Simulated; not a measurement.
# V_O (site 1) in AlPO4 (P3_121), charge 0, part 2 of 2

Wanted: the geometry of V_O (site 1) at charge 0 in AlPO4 (P3_121), and the states that it brings. We take a cell of 72 host atoms with 1 O taken out.

Plane-wave PAW DFT, PBEsol; relaxation and single points of a defect supercell.

So far: The structure; Geometry, PBEsol.

## Step 3: Single point

Level of this step: plane-wave PAW DFT, PBEsol; single point of a neutral defect supercell on the structure relaxed with PBEsol.

Defect states can disperse in a cell of this size, so the energy is taken again at a 2×2×2 shifted mesh, on the relaxed structure. This run also reports how far each state near the gap is spread.

The sampling is now a 2×2×2 shifted mesh.

The input, q0.point/input.yaml:

```yaml
crystal:
  checkpoint: "../q0.relax.run"
  host: checkpoint
basis:
  ecutwfc: 420
  xc_grid: 2
hamiltonian:
  xc: pbesol
kpoints:
  mp_grid: { grid: [2, 2, 2], shift: [0.5, 0.5, 0.5] }
scf:
  occupations: { method: fermi_dirac, width: 0.01 }
  max_iter: 100
output:
  forces: true
  eigenvalues: true
  charged_corrections:
    epsilon: [2.41, 2.41, 2.45]
    static_epsilon: 4.71
    defect_position: [0.29277, 0.421418, 0.449534]
  eigenstates: { localisation: true }
  populations: true
  band_densities: [{ bands: [v1, v1] }, { bands: [c1, c1] }]
  write_density: true
  write_potential: true
  volumetric_format: npy
checkpoint:
  read: "../q0.relax.run"
  write: "../q0.point.run"
  compress: false
  write_wavefunctions: false
  write_every: 100000
```

Run with:

```console
$ dft run input.yaml --threads 4 --pin off --max-ram 7536MiB --backend cpu --events-out ev --progress --plain --runs-dir out
```

Numbers of over 12 decimals in the logs are rounded to 6 here.

Output:

```text
[...]
crystal.checkpoint: the structure is that of <dir>, a `relax` run, at its step 8: its result, under pbesol at a charge of 0 e; 71 atoms read, 0 with a starting moment; crystal.structure_sha256 for this input is
[...]
Crystal: 71 atoms, lattice volume = 946.487 Å³
Basis set: ecut = 420 eV, 18493 PW (Γ), exchange–correlation on 144×144×150 points (8 copies of the dense FFT grid, shifted against one another)
Bands: 260, of which v1, the nominal top of the filled ones, is band 189 counted from 1 (188 counted from 0)
Symmetry: 1 space group operations
[...]
k-points: 4 of 8 (time reversal used)
[...]
Stability of the state it starts from, as read at its close in the unpolarized treatment: not read negative (Ritz values of 1 − χ₀K, real part plus size of imaginary part, from 1.0 to 1.3, by its mixing steps under no symmetry)
[...]
iter 1 solved again at ethr=5.83e-8 eV; its pass at ethr=3.10e-3 eV (dr2=2.20e-4 eV) is discarded
[...]
SCF iter   5: F=-41602.721845 eV  HF=-41602.721845 eV  |F-HF|=5.08e-9  |Δ(HF+E_count)|=   7.83e-8  Δρ=1.99e-6  dr2=3.19e-8  ethr=2.65e-11  ⟨swp⟩=14.2  Hψ=7319  notcnv=0
SCF 1 converged in 5 iterations: F = -41602.721845 eV  dr2 = 3.19e-8
[...]
SCF converged after 5 iterations
Free energy (F): -41602.721845 eV
[...]
Internal energy: -41602.721845 eV  (E = F + TS)
E sigma→0 (E₀):  -41602.721845 eV
Fermi energy:    5.213341 eV
[...]
--- Forces (eV/Å), atoms counted from 1 ---
  atom   1  Al     0.00244418    -0.00662027    -0.00305840
  atom   2  Al    -0.00949377    -0.00217359     0.01241251
  [... 3 atoms left out ...]
  atom   6  P      0.01648677    -0.01238734     0.01118138
  [... 2 atoms left out ...]
  atom   9  O     -0.00544754     0.00085657    -0.00542260
  [... 2 atoms left out ...]
  atom  12  O     -0.00846379     0.00956055     0.00057500
  [... 2 atoms left out ...]
  atom  15  O     -0.00192408     0.00593023     0.00710384
  [... 1 atom left out ...]
  atom  17  O      0.00445251     0.00442788    -0.01246577
  atom  18  Al    -0.00966031     0.00124334    -0.00780017
  [... 4 atoms left out ...]
  atom  23  P     -0.00308071     0.00396506     0.01294444
  [... 4 atoms left out ...]
  atom  28  O      0.00509963     0.00363820     0.00520407
  [... 1 atom left out ...]
  atom  30  O      0.00351371    -0.00405657    -0.00081443
  atom  31  O      0.00707215    -0.00006133    -0.00536634
  [... 40 atoms left out ...]
  max |Σ_I F_I| component: 1.54e-4 eV/Å
--- Band table (eV) ---
[...]
[... further k-points left out ...]
--- Löwdin populations: 71 sites ---
  site symbol       q [e]
     0     Al      1.6197
     1     Al      1.6163
  [... 3 atoms left out ...]
     5      P      3.3415
  [... 2 atoms left out ...]
     8      O      6.7753
  [... 2 atoms left out ...]
    11      O      6.7852
  [... 2 atoms left out ...]
    14      O      6.7872
  [... 1 atom left out ...]
    16      O      6.7823
    17     Al      1.8711
  [... 4 atoms left out ...]
    22      P      2.7655
  [... 4 atoms left out ...]
    27      O      6.7810
  [... 1 atom left out ...]
    29      O      6.7907
    30      O      6.7906
  [... 40 atoms left out ...]
  spilling = 0.014618 (of n_electrons = 378.000000)
--- Band densities, each state counted as filled ---
  window                                       electrons  max residual (eV)  cut levels
  bands: [v1, v1]                               2.000000             1.8e-9           0
  bands: [c1, c1]                               2.000000             4.1e-4           0
```

The job ended after 58 s (4 threads of Arm Neoverse V2, shared host; peak memory 4.3 GiB).

Under PBEsol at a 2×2×2 shifted mesh the largest force component on this structure is 0.02 eV/Å.

From eigenstates.tsv, first k-point; energies on the run's zero. The participation number counts the atoms that a state is spread over, of 71; bands count from 0.

| spin | band | energy (eV) | occupation | participation | largest share on | share |
| --- | --- | --- | --- | --- | --- | --- |
| both | 183 | 1.825 | 2.00 | 28.7 | O27 | 0.09 |
| both | 184 | 1.871 | 2.00 | 33.9 | O69 | 0.07 |
| both | 185 | 1.885 | 2.00 | 34.6 | O31 | 0.06 |
| both | 186 | 1.898 | 2.00 | 27.9 | O53 | 0.08 |
| both | 187 | 1.955 | 2.00 | 12.4 | O9 | 0.18 |
| both | 188 | 2.419 | 2.00 | 7.8 | P6 | 0.24 |
| both | 189 | 8.288 | 0.00 | 44.5 | Al18 | 0.07 |
| both | 190 | 8.555 | 0.00 | 12.5 | P6 | 0.18 |
| both | 191 | 8.817 | 0.00 | 30.2 | Al18 | 0.11 |
| both | 192 | 8.978 | 0.00 | 15.0 | P6 | 0.19 |
| both | 193 | 9.251 | 0.00 | 47.8 | P6 | 0.07 |

Under PBEsol at the first k-point of a 2×2×2 shifted mesh, the highest filled state is spread over 8 of 71 atoms, and the lowest empty one, 5.87 eV above it, is spread over 44 of 71 atoms.

Valence electrons by atom (Löwdin), nearest atoms first, with the excess over far atoms of the same element, which can also hold differences between inequivalent host sites (the log counts sites from 0):

| atom | distance from the centre (Å) | electrons | excess |
| --- | --- | --- | --- |
| P6 | 1.32 | 3.342 | 0.566 |
| Al18 | 1.40 | 1.871 | 0.265 |
| O9 | 2.23 | 6.775 | -0.013 |
| O30 | 2.30 | 6.791 | 0.002 |
| O17 | 2.30 | 6.782 | -0.006 |
| O12 | 2.60 | 6.785 | -0.003 |
| O15 | 2.74 | 6.787 | -0.001 |
| O28 | 2.74 | 6.781 | -0.007 |

Smooth density of the highest filled band in the bc plane at fractional x = 0.293, through the centre, with atoms of Al and P and O within 0.45 Å of it.

Values in Å⁻³, 13 rows by 16 columns, each cell a mean:
```
0.00 0.00 0.00 0.00 0.00 0.00 0.00 0.00 0.00 0.00 0.00 0.00 0.00 0.00 0.00 0.00
0.00 0.00 0.00 0.00 0.00 0.00 0.00 0.00 0.00 0.00 0.00 0.00 0.00 0.00 0.00 0.00
0.00 0.00 0.00 0.00 0.00 0.00 0.00 0.00 0.00 0.00 0.00 0.00 0.00 0.00 0.00 0.00
0.00 0.01 0.00 0.00 0.00 0.00 0.00 0.00 0.00 0.00 0.00 0.00 0.00 0.00 0.00 0.00
0.00 0.00 0.00 0.00 0.00 0.00 0.00 0.00 0.00 0.00 0.00 0.00 0.00 0.00 0.00 0.00
0.00 0.00 0.00 0.00 0.00 0.00 0.01 0.00 0.00 0.00 0.00 0.00 0.00 0.00 0.00 0.00
0.00 0.00 0.00 0.00 0.01 0.13 0.15 0.05 0.01 0.01 0.01 0.00 0.00 0.00 0.02 0.01
0.00 0.01 0.01 0.04 0.03 0.23 0.24 0.10 0.01 0.01 0.01 0.00 0.00 0.02 0.04 0.01
0.00 0.00 0.01 0.02 0.00 0.04 0.06 0.02 0.00 0.00 0.00 0.00 0.00 0.00 0.00 0.00
0.00 0.00 0.00 0.00 0.00 0.00 0.00 0.00 0.00 0.00 0.00 0.00 0.00 0.00 0.00 0.00
0.00 0.00 0.00 0.00 0.00 0.00 0.00 0.00 0.00 0.00 0.00 0.00 0.00 0.00 0.00 0.00
0.00 0.00 0.00 0.00 0.00 0.00 0.00 0.00 0.00 0.00 0.00 0.00 0.00 0.00 0.00 0.00
0.00 0.00 0.00 0.00 0.00 0.00 0.00 0.00 0.00 0.00 0.00 0.00 0.00 0.00 0.00 0.00
```
Columns run along b (10.0 Å), rows up along c (11.0 Å). Atoms in or near the plane, at fractional coordinates: Al at (0.26, 0.00), P at (0.28, 0.48), O at (0.44, 0.94), Al at (0.47, 0.35), Al at (0.77, 0.00), P at (0.75, 0.51), O at (0.89, 0.43), O at (0.94, 0.93).

Smooth density of the lowest empty band in the bc plane at fractional x = 0.293, through the centre, with atoms of Al and P and O within 0.45 Å of it.

Ten steps, logarithmic in the rise over the least value, from '0' (0.02 × 1e-2 Å⁻³) to '9' (2.58 × 1e-2 Å⁻³), each cell a mean:
```
0233333333257612333344443675
2331012443389833311134534998
3552201343156435523313432785
5653001343323456531103432124
4433223344445544432233444455
3531233444443234223344444443
5651233333332034313444444430
1211233332332101123433334321
2123332212233333344433334432
3333332112344444444444444443
3333333335655555544444565433
3333334447875565432332453112
3432123457866676335434326640
4544421578767887468634348851
5555541366678887545313226632
4454311356788766531123321234
3333223456788644444444444454
2112344456676521134444444543
2311344455554211134544444442
1102344445544211344444444432
2123344444544334444333455543
4334433445554444443334566554
4444443345544344443334566644
2344443334421023444443455421
```
Columns run along b (10.0 Å), rows up along c (11.0 Å). Atoms in or near the plane, at fractional coordinates: Al at (0.26, 0.00), P at (0.28, 0.48), O at (0.44, 0.94), Al at (0.47, 0.35), Al at (0.77, 0.00), P at (0.75, 0.51), O at (0.89, 0.43), O at (0.94, 0.93).

Valence density in the bc plane at fractional x = 0.293, through the centre, with atoms of Al and P and O within 0.45 Å of it. It is the smooth field of the valence electrons, not physical close to the nuclei.

Ten steps, logarithmic in the rise over the least value, from '0' (0.0 e/Å³) to '9' (6.6 e/Å³), each cell a mean:
```
4212232113689852122321135787
6333443224699964334543246999
6444554222578764456543235788
5444443111234544455432112455
5554321000013456543210001234
6764210000013577642100000124
7875210000012467631000000024
5654200000001345421000000013
2322111111000122111122210001
0000012332110000001234321000
0000123444321000012344442210
0001134444432101134443355432
2112345434543212456654578874
3224565545543223577654579985
2234665433433213466532358875
1123443212222112333211124443
2332221000112233321000001122
5543100000012455321000000023
5653100000012455421000000024
4542100000001233210000000013
2221111111000111111111110001
0000122221100000001232211000
0000123221111100011232211111
2101122112345421011221113443
```
Columns run along b (10.0 Å), rows up along c (11.0 Å). Atoms in or near the plane, at fractional coordinates: Al at (0.26, 0.00), P at (0.28, 0.48), O at (0.44, 0.94), Al at (0.47, 0.35), Al at (0.77, 0.00), P at (0.75, 0.51), O at (0.89, 0.43), O at (0.94, 0.93).

## Step 4: Results

```json
{
 "charge": "0",
 "total moment": "none, the run has no spin polarisation",
 "energy gained in the first finished relaxation of this state as set up": "3.77 eV, from the randomly displaced start",
 "largest displacement from the ideal sites": "0.57 Å",
 "atoms nearest to the centre": "P 1.32, Al 1.40, O 2.23, O 2.30, O 2.30, O 2.60 Å",
 "highest filled state at the first k-point": "spread over 8 of 71 atoms",
 "lowest empty state at the first k-point": "5.87 eV above it, spread over 44 of 71 atoms"
}
```

What this shows: At charge 0 the cell relaxes by 3.77 eV from its start (a figure that depends in part on that start) in its first finished relaxation; after the last one (PBEsol) atoms stand up to 0.57 Å from the ideal sites; at the first k-point the highest filled state is spread over 8 of 71 atoms and the lowest empty one lies 5.87 eV above it. The energy fell by 3.771 eV from the randomly displaced start; against the sites as typed, O30 ends farthest off, by 0.57 Å, once the mean shift is taken out. What this leaves open: PBEsol makes the gap too small and tends to spread out bound carriers.

[Logs are printed without paths, hosts, clocks, repeated set-up lines and the standing remarks that a program may print on its own settings, such as how far it seeks lower states.]

[Hosts, paths, dates, database ids (printed as entryN), source tags and the programs' standing remarks are cut or masked in the printed files.]

[A defect's name tells the site on which it was built; relaxed atoms can leave that site.]

[For some hosts the program warned that the k-mesh of the response run may be too coarse for force constants and the static dielectric constant; such warnings are not shown here.]
